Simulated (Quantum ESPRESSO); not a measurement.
# KNi2S2: magnetism against volume, part 2 of 2

How does volume change the magnetic state of KNi2S2?

Quantum ESPRESSO 7.5; PBE with U = 6 eV on Ni d (ortho-atomic projectors); plane waves with GBRV 1.5 PBE potentials, no spin-orbit coupling.

So far, absolute magnetization (μB): step 2 (volume 0.92, ferro ++) 3.14; step 3 (antiferromagnetic, Kohn–Sham states 38, start moments [0.0 …) 2.46.

## Step 4: Volume 0.92, no spin polarisation

The input, pw.in:

```
&CONTROL
  calculation = 'scf'
  prefix = 'pwscf'
  outdir = './tmp'
  pseudo_dir = './pseudo'
  disk_io = 'nowf'
  tprnfor = .true.
  tstress = .true.
/
&SYSTEM
  ibrav = 0
  nat = 5
  ntyp = 3
  ecutwfc = 40
  ecutrho = 280
  nbnd = 38
  occupations = 'smearing'
  smearing = 'fd'
  degauss = 0.00367493
/
&ELECTRONS
  conv_thr = 1d-08
  electron_maxstep = 150
  mixing_beta = 0.3
/
ATOMIC_SPECIES
K      39.0983 k_pbe_v1.4.uspp.F.UPF
Ni     58.6934 ni_pbe_v1.4.uspp.F.UPF
S      32.0600 s_pbe_v1.4.uspp.F.UPF
CELL_PARAMETERS bohr
  -3.4837897062    3.4837897062   11.7893796204
   3.4837897062   -3.4837897062   11.7893796204
   3.4837897062    3.4837897062  -11.7893796204
ATOMIC_POSITIONS crystal
K       0.0000000000    0.0000000000    0.0000000000
Ni      0.7500000000    0.2500000000    0.5000000000
Ni      0.2500000000    0.7500000000    0.5000000000
S       0.3600000000    0.3600000000    0.0000000000
S       0.6400000000    0.6400000000    0.0000000000
K_POINTS automatic
8 8 8 0 0 0
HUBBARD {ortho-atomic}
U Ni-3d 6.0000
```

Run with:

```console
$ OMP_NUM_THREADS=1 mpirun -n 4 pw.x -nk 4 -in pw.in > pw.out
```

The log of the run:

```text
     [... lines left out ...]
Program PWSCF v.7.5 starts
     [... lines left out ...]
     number of atoms/cell      =            5
     [... lines left out ...]
     number of electrons       =        57.00
     number of Kohn-Sham states=           38
     kinetic-energy cutoff     =      40.0000  Ry
     charge density cutoff     =     280.0000  Ry
     scf convergence threshold =      1.0E-08
     [... lines left out ...]
     16 Sym. Ops., with inversion, found
     [... lines left out ...]
     number of k points=    59  Fermi-Dirac smearing, width (Ry)=  0.0037
     [... lines left out ...]
     iteration # 16     ecut=    40.00 Ry     beta= 0.30
     [... lines left out ...]
     Tr[ns(  2)] =   8.81988
     [... lines left out ...]
     Tr[ns(  3)] =   8.81988
     [... lines left out ...]
     the Fermi energy is     9.5754 ev
!    total energy              =    -791.46263774 Ry
     estimated scf accuracy    <          2.7E-09 Ry
     smearing contrib. (-TS)   =      -0.00280189 Ry
     [... lines left out ...]
     convergence has been achieved in  16 iterations
     [... lines left out ...]
     Total force =     0.077170     Total SCF correction =     0.000010
     [... lines left out ...]
          total   stress  (Ry/bohr**3)                   (kbar)     P=       -5.93
     [... lines left out ...]
```

Elapsed: 2.6 min, on 4 MPI ranks of Arm Neoverse V1, shared host; peak memory 0.63 GiB; 11 min of CPU time.

Numbers from this step:

* smearing term TS: 0.03812 eV
* pressure: -0.5926 GPa
* final state: non-magnetic (no spin polarisation)

## Step 5: Volume 1.04, no spin polarisation

Edit pw.in of step 4 so:

```diff
@@ -30,5 +30,5 @@
 CELL_PARAMETERS bohr
-  -3.4837897062    3.4837897062   11.7893796204
-   3.4837897062   -3.4837897062   11.7893796204
-   3.4837897062    3.4837897062  -11.7893796204
+  -3.6291125362    3.6291125362   12.2811618904
+   3.6291125362   -3.6291125362   12.2811618904
+   3.6291125362    3.6291125362  -12.2811618904
 ATOMIC_POSITIONS crystal
```

The log of the run:

```text
     [... lines left out ...]
Program PWSCF v.7.5 starts
     [... lines left out ...]
     number of atoms/cell      =            5
     [... lines left out ...]
     number of electrons       =        57.00
     number of Kohn-Sham states=           38
     kinetic-energy cutoff     =      40.0000  Ry
     charge density cutoff     =     280.0000  Ry
     scf convergence threshold =      1.0E-08
     [... lines left out ...]
     16 Sym. Ops., with inversion, found
     [... lines left out ...]
     number of k points=    59  Fermi-Dirac smearing, width (Ry)=  0.0037
     [... lines left out ...]
     iteration # 16     ecut=    40.00 Ry     beta= 0.30
     [... lines left out ...]
     Tr[ns(  2)] =   8.81931
     [... lines left out ...]
     Tr[ns(  3)] =   8.81931
     [... lines left out ...]
     the Fermi energy is     7.8927 ev
!    total energy              =    -791.44827077 Ry
     estimated scf accuracy    <          4.9E-09 Ry
     smearing contrib. (-TS)   =      -0.00350519 Ry
     [... lines left out ...]
     convergence has been achieved in  16 iterations
     [... lines left out ...]
     Total force =     0.108172     Total SCF correction =     0.000125
     [... lines left out ...]
          total   stress  (Ry/bohr**3)                   (kbar)     P=      -80.48
     [... lines left out ...]
```

The job ended after 2.7 min (4 MPI ranks; peak memory 0.64 GiB).

Read from the output:

```
smearing term TS : 0.04769 eV
pressure         : -8.048 GPa
final state      : non-magnetic (no spin polarisation)
```

## Step 6: Trends

The runs not shown differ from these in the moved quantity alone.

States, by row:

| volume | ferro ++ | antiferro +- | no spin polarisation |
| --- | --- | --- | --- |
| 0.92 | ferromagnetic | antiferromagnetic | non-magnetic |
| 0.96 | ferromagnetic | antiferromagnetic | non-magnetic |
| 1 | ferromagnetic | antiferromagnetic | non-magnetic |
| 1.04 | ferromagnetic | antiferromagnetic | non-magnetic |
| 1.08 | - | - | - |

The largest site moment by volume:

| volume (factor) | ferro ++ (μB) | antiferro +- (μB) |
| --- | --- | --- |
| 0.9200 | 1.09 | 1.11 |
| 0.9600 | 1.12 | 1.16 |
| 1.0000 | 1.14 | 1.20 |
| 1.0400 | 1.16 | 1.24 |
| 1.0800 | - | - |

Table of energy less that of the parallel start by volume; values in meV a seeded atom:

| volume (factor) | antiferro +- | no spin polarisation |
| --- | --- | --- |
| 0.9200 | -164 | 169 |
| 0.9600 | -211 | 224 |
| 1.0000 | -256 | 275 |
| 1.0400 | -299 | 322 |
| 1.0800 | - | - |

Table of energy over the lowest by volume; values in meV an atom:

| volume (factor) | ferro ++ | antiferro +- | no spin polarisation |
| --- | --- | --- | --- |
| 0.9200 | 142 | 76.3 | 210 |
| 0.9600 | 121 | 36.4 | 210 |
| 1.0000 | 114 | 11.9 | 224 |
| 1.0400 | 120 | 0 | 249 |
| 1.0800 | - | - | - |

## Step 7: Results

```yaml
moment_parallel_start: 1.09 to 1.16 μB
states_met_from_these_starts: antiferromagnetic and ferromagnetic
```

What this shows: The moment of the parallel start goes from 1.09 μB at 0.92 to 1.16 μB at 1.04. The net moment of the cell goes from 2.99 to 3 μB. The radius of the spheres follows the nearest distance, so part of the change of the site moments is the spheres'. The largest moment of the start antiferro +- lies between 1.11 and 1.24 μB. Dashes mark runs that did not finish or were not started for lack of time. Under a U these runs seem to end in unlike orbital states: the fillings of their corrected shells differ, or their energies lie too far apart for exchange alone. The differences are then no exchange energies, and the ranking says little of the magnetic order. Seeding all runs from one set of occupation matrices is the usual remedy. Degenerate orbitals of a corrected shell are partly filled. Whether a state of lower symmetry lies under this one was not tested; under a U it often does.

[Logs and program files are shortened in this print: banners, set-up blocks, solver, clock and traceback lines can be left out without a mark of their own.]

[Logs are printed without paths, hosts, clocks, repeated set-up lines and the standing remarks that a program may print on its own settings, such as how far it seeks lower states.]

[Hosts, paths, dates, database ids (printed as entryN), source tags and the programs' standing remarks are cut or masked in the printed files.]

[Where a cell is said to come from a database of computed structures, the database is the Materials Project.]
